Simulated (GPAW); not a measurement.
## A GW run on SnS2 (Berndtite-2T) in GPAW, with inputs changed

What do changed inputs do to GW on SnS2 (Berndtite-2T)?

Method: PBE and many-body steps on it, plane waves, in GPAW 26.7.0.

The database entry behind the starting cell differs from later determinations by our own check (c about 0.5 % short), so it need not match the best structure at ambient conditions.

### 1. The starting structure

The structure is trigonal, space group P-3m1 (No. 164). Conventional cell: a = 3.639 Å, b = 3.639 Å, c = 5.868 Å, α = 90.00°, β = 90.00°, γ = 120.00°. Sn has 6 S at 2.56 Å nearest. S has 3 Sn at 2.56 Å nearest. Farther neighbours and most contacts between anions are not listed.

As a file:

```
Sn S
1.0
     3.63900    0.00000    0.00000
    -1.81950    3.15147    0.00000
     0.00000    0.00000    5.86800
Sn S
1 2
Direct
  0.00000 0.00000 0.00000
  0.33333 0.66667 0.25000
  0.66667 0.33333 0.75000
```

The cell and positions come from the Crystallography Open Database and are kept as given unless a step says otherwise.

### 2. Base

This step: GPAW 26.7.0; G0W0 on PBE, plane waves, PAW.

G0W0 replaces the xc potential by the self-energy, built once from these orbitals. Only a window of levels is corrected, while the sums run over the empty bands that the input names.

File run.py:

```python
import json
import numpy as np
from gpaw.mpi import world
from gpaw.response.g0w0 import G0W0

gw = G0W0('full.gpw',
    filename='gw',
    kpts=[0, 3],
    bands=(11, 15),
    ecut=100,
    nbands=152,
    integrate_gamma='WS',
    mpa={'npoles': 4, 'wrange': [0, 40], 'varpi': 20.0, 'eta0': 0.01, 'eta_rest': 1.0, 'alpha': 1})
gw.calculate()
res = {mode: {k: v for k, v in r.items() if k != 'sigma_eskwn'}
       for mode, r in gw.all_results.items()}

if world.rank == 0:
    with open('result.json', 'w') as f:
        json.dump(res, f, default=lambda x: x.tolist())
```

Launch:

```sh
mpirun -n 4 gpaw python run.py
```

Numbers of over 12 decimals in the logs are rounded to 6 here.

The program printed:

```text
Using integrator: PointIntegrator
FrequencyGridDescriptor(from 0.000+0.010j to 40.000+20.000j eV, 8 points)
Nonperiodic BCs:  [False False False]
Using integrator: PointIntegrator
FrequencyGridDescriptor(from 0.000+0.010j to 40.000+20.000j eV, 8 points)
Nonperiodic BCs:  [False False False]
  ___  _ _ _
 |   || | | |
 | | || | | |
 |__ ||_____|
 |___|

BZ k-points: Symmetries present (total): 12

  [... matrices ...]
18 k-points: 3 x 3 x 2 Monkhorst-Pack grid + [0.000000,0.000000,1/4]
6 k-points in the irreducible part of the Brillouin zone
       k-points in crystal coordinates                weights
   0:     0.00000000    0.00000000    0.00000000          1/18
   1:     0.00000000    0.00000000    0.50000000          1/18
   2:     0.33333333    0.00000000    0.00000000          6/18
   3:     0.33333333    0.00000000    0.50000000          6/18
   4:     0.33333333    0.33333333    0.00000000          2/18
   5:     0.33333333    0.33333333    0.50000000          2/18

Distributing spins, k-points and bands (1 x 2 x 4) over 4 processes
Number of blocks: 1

Quasi particle states:
k-points (IBZ indices): [0, 3]
Band range: (11, 15)
  [... matrices ...]
Computational parameters:
Plane wave cut-off: 100 eV
Number of bands: 152
Coulomb cutoff: None
Broadening: 0.1 eV

fxc modes: GW
Kernel: RPA
Using multipole approximation:
  Number of poles: 4
  Energy range: Re(E[-1]) = 1.470 Hartree
  Imaginary range: Im(E[-1]) = 0.735 Hartree
  Imaginary shift: Im(E[1]) = 0.037 Hartree
  Imaginary Origin shift: Im(E[0])= 0.000 Hartree
Summing all q:

Calculating screened Coulomb potential
No Coulomb truncation
FrequencyGridDescriptor(from 0.000+0.010j to 40.000+20.000j eV, 8 points)
Removing empty qpoint cache files...

Calculating chi0 body with:
    Ground state adapter containing:
    Number of spins: 1
    Number of kpoints: 18
    Number of irreducible kpoints: 6
    Number of completely occupied states: 13
    Number of partially occupied states: 13
    Occupied states memory: 1.928101 M / cpu

    Linear response parametrization:
    q_c: [0.0, 0.0, 0.0]
    Number of frequency points: 8
    Planewave cutoff: 100.0
    Number of bands: 152
    Number of planewaves: 147
    Broadening (eta): 1e-06
    comm.size: 4
    kncomm.size: 4
    blockcomm.size: 1

    Memory estimate of potentially large arrays:
        chi0_wGG: 2.637817 M / cpu
Integrating chi0 body.

Symmetries of q_c:
    Direct symmetries (Uq -> q): 12
    Indirect symmetries (TUq -> q): 0
In total 12 allowed symmetries.

  [... matrices ...]
6 groups of equivalent kpoints. 66.666667% reduction.

Integral kind: response function
Integrating chi0 head and wings.

Symmetries of q_c:
    Direct symmetries (Uq -> q): 12
    Indirect symmetries (TUq -> q): 0
In total 12 allowed symmetries.

  [... matrices ...]
6 groups of equivalent kpoints. 66.666667% reduction.

Integral kind: response function wings

Calculating chi0 body with:
    Ground state adapter containing:
    Number of spins: 1
    Number of kpoints: 18
    Number of irreducible kpoints: 6
    Number of completely occupied states: 13
    Number of partially occupied states: 13
    Occupied states memory: 1.928101 M / cpu

[... the further q-points ...]

Results:
f:      Occupation numbers
eps:     KS-eigenvalues [eV]
vxc:     KS vxc [eV]
exx:     Exact exchange [eV]
sigma:   Self-energies [eV]
dsigma:  Self-energy derivatives
Z:       Renormalization factors
qp:      QP-energies [eV]

k-point 0 (0): (0.000, 0.000, 0.000)                GW
band       f     eps     vxc     exx   sigma  dsigma       Z      qp
                                                                   GW
  11   1.000   4.410 -15.939 -18.640   2.142  -0.346   0.743   3.994
  12   1.000   4.786 -15.788 -18.433   2.093  -0.346   0.743   4.377
  13   0.000   6.766 -15.586 -11.347  -3.522  -0.280   0.781   7.327
  14   0.000   8.428 -12.204  -7.506  -4.188  -0.265   0.791   8.832

k-point 1 (3): (0.333, 0.000, 0.500)                GW
band       f     eps     vxc     exx   sigma  dsigma       Z      qp
                                                                   GW
  11   1.000   3.721 -14.655 -17.641   2.318  -0.356   0.738   3.228
  12   1.000   4.253 -15.561 -18.327   2.170  -0.350   0.741   3.812
  13   0.000   6.705 -14.741 -10.794  -3.286  -0.293   0.773   7.216
  14   0.000   9.756 -12.361  -7.582  -4.274  -0.282   0.780  10.150
```

It took 25 s on 4 MPI ranks of Arm Neoverse V1, shared host; peak memory 1.2 GiB.

Numbers from this step:

- G0W0 gap on the points computed: 2.840 eV
- least direct G0W0 gap on the computed points: 2.950 eV
- Z at the valence top: 0.7428
- Z at the conduction bottom: 0.7734
- starting gap on the mesh: 1.919 eV
- k of the valence top: 0, 0, 0
- k of the conduction bottom: 0.3333, 0, 0.5

The gap on the mesh goes from 1.92 eV to 2.84 eV, a correction of +0.92 eV.

### 3. Number of poles

Changes to run.py since step 2:

```diff
@@ -12,3 +12,3 @@
     integrate_gamma='WS',
-    mpa={'npoles': 4, 'wrange': [0, 40], 'varpi': 20.0, 'eta0': 0.01, 'eta_rest': 1.0, 'alpha': 1})
+    mpa={'npoles': 8, 'wrange': [0, 60], 'varpi': 20.0, 'eta0': 0.01, 'eta_rest': 1.0, 'alpha': 1})
 gw.calculate()
```

Launch:

```sh
mpirun -n 4 gpaw python run.py
```

The program printed:

```text
Using integrator: PointIntegrator
FrequencyGridDescriptor(from 0.000+0.010j to 60.000+20.000j eV, 16 points)
Nonperiodic BCs:  [False False False]
Using integrator: PointIntegrator
FrequencyGridDescriptor(from 0.000+0.010j to 60.000+20.000j eV, 16 points)
Nonperiodic BCs:  [False False False]
  ___  _ _ _
 |   || | | |
 | | || | | |
 |__ ||_____|
 |___|

BZ k-points: Symmetries present (total): 12

  [... matrices ...]
18 k-points: 3 x 3 x 2 Monkhorst-Pack grid + [0.000000,0.000000,1/4]
6 k-points in the irreducible part of the Brillouin zone
       k-points in crystal coordinates                weights
   0:     0.00000000    0.00000000    0.00000000          1/18
   1:     0.00000000    0.00000000    0.50000000          1/18
   2:     0.33333333    0.00000000    0.00000000          6/18
   3:     0.33333333    0.00000000    0.50000000          6/18
   4:     0.33333333    0.33333333    0.00000000          2/18
   5:     0.33333333    0.33333333    0.50000000          2/18

Distributing spins, k-points and bands (1 x 2 x 4) over 4 processes
Number of blocks: 1

Quasi particle states:
k-points (IBZ indices): [0, 3]
Band range: (11, 15)
  [... matrices ...]
Computational parameters:
Plane wave cut-off: 100 eV
Number of bands: 152
Coulomb cutoff: None
Broadening: 0.1 eV

fxc modes: GW
Kernel: RPA
Using multipole approximation:
  Number of poles: 8
  Energy range: Re(E[-1]) = 2.205 Hartree
  Imaginary range: Im(E[-1]) = 0.735 Hartree
  Imaginary shift: Im(E[1]) = 0.037 Hartree
  Imaginary Origin shift: Im(E[0])= 0.000 Hartree
Summing all q:

Calculating screened Coulomb potential
No Coulomb truncation
FrequencyGridDescriptor(from 0.000+0.010j to 60.000+20.000j eV, 16 points)
Removing empty qpoint cache files...

Calculating chi0 body with:
[...]
q_c: [0.0, 0.0, 0.0]
    Number of frequency points: 16
    Planewave cutoff: 100.0
    Number of bands: 152
    Number of planewaves: 147
    Broadening (eta): 1e-06
    comm.size: 4
    kncomm.size: 4
    blockcomm.size: 1

    Memory estimate of potentially large arrays:
        chi0_wGG: 5.275634765625 M / cpu
Integrating chi0 body.

Symmetries of q_c:
    Direct symmetries (Uq -> q): 12
    Indirect symmetries (TUq -> q): 0
In total 12 allowed symmetries.

  [... matrices ...]
6 groups of equivalent kpoints. 66.666667% reduction.

Integral kind: response function
Integrating chi0 head and wings.

Symmetries of q_c:
    Direct symmetries (Uq -> q): 12
    Indirect symmetries (TUq -> q): 0
In total 12 allowed symmetries.

  [... matrices ...]
6 groups of equivalent kpoints. 66.666667% reduction.

Integral kind: response function wings

Calculating chi0 body with:
    Ground state adapter containing:
    Number of spins: 1
    Number of kpoints: 18
    Number of irreducible kpoints: 6
    Number of completely occupied states: 13
    Number of partially occupied states: 13
    Occupied states memory: 1.928101 M / cpu

[... the further q-points ...]

Results:
f:      Occupation numbers
eps:     KS-eigenvalues [eV]
vxc:     KS vxc [eV]
exx:     Exact exchange [eV]
sigma:   Self-energies [eV]
dsigma:  Self-energy derivatives
Z:       Renormalization factors
qp:      QP-energies [eV]

k-point 0 (0): (0.000, 0.000, 0.000)                GW
band       f     eps     vxc     exx   sigma  dsigma       Z      qp
                                                                   GW
  11   1.000   4.410 -15.939 -18.640   2.147  -0.355   0.738   4.001
  12   1.000   4.786 -15.788 -18.433   2.090  -0.349   0.741   4.375
  13   0.000   6.766 -15.586 -11.347  -3.538  -0.281   0.781   7.314
[...]
k-point 1 (3): (0.333, 0.000, 0.500)                GW
band       f     eps     vxc     exx   sigma  dsigma       Z      qp
                                                                   GW
[...]
13   0.000   6.705 -14.741 -10.794  -3.302  -0.295   0.772   7.203
  14   0.000   9.756 -12.361  -7.582  -4.275  -0.285   0.778  10.148
```

Run time: 41 s. Hardware: 4 MPI ranks; peak memory 1.4 GiB; 2.7 min of CPU time.

This step gave:

* G0W0 gap on the points computed: 2.828 eV
* least direct G0W0 gap on the computed points: 2.939 eV
* Z at the valence top: 0.7412
* Z at the conduction bottom: 0.7720
* starting gap on the mesh: 1.919 eV
* k of the valence top: 0, 0, 0
* k of the conduction bottom: 0.3333, 0, 0.5

Against G0W0 in GPAW (3×3×2 mesh, 152 bands, screening to 100 eV, multipole), the gap moves by −0.012 eV.

### 4. The runs together

Times are wall times on 4 MPI ranks of Arm Neoverse V1, shared host, good to a factor of about two.

| run | mesh | bands | screening cutoff (eV) | DFT gap (eV) | gap on the mesh (eV) | direct (eV) | time |
| --- | --- | --- | --- | --- | --- | --- | --- |
| base | 3×3×2 | 152 | 100 | 1.919 | 2.840 | 2.950 | 25 s |
| number of poles | 3×3×2 | 152 | 100 | 1.919 | 2.828 | 2.939 | 41 s |

### 5. Summary of results

```
base            : 2.840 eV
number of poles : 2.828 eV
known limits    : not at the basis limit; no spin-orbit coupling; coarse k mesh
```

What this shows: Number of poles: −0.012 eV against base. Bands and cutoff are finite, so the gap is not at the basis limit. The miss can reach some tenths of an eV and take either sign; the mesh is an error of its own. These stock PAW sets were not made for GW. In the G0W0 runs levels were corrected at 2 k points alone, so a gap called «on the mesh» is the least over those, and an edge elsewhere would be missed. The 3×3×2 mesh is coarse for this cell, which bears on the long-range parts of exchange and screening. The many-body steps are scalar-relativistic: spin-orbit coupling is not in them.

[Paths, hosts, dates, memory and timing lines, banners, echoed tables and standing remarks are left out of the program output.]

[Logs are printed without paths, hosts, clocks, repeated set-up lines and the standing remarks that a program may print on its own settings, such as how far it seeks lower states.]

[Runs of the session that timed out or met a known fault of the program may be left out.]

[Hosts, paths, dates, database ids (printed as entryN), source tags and the programs' standing remarks are cut or masked in the printed files.]
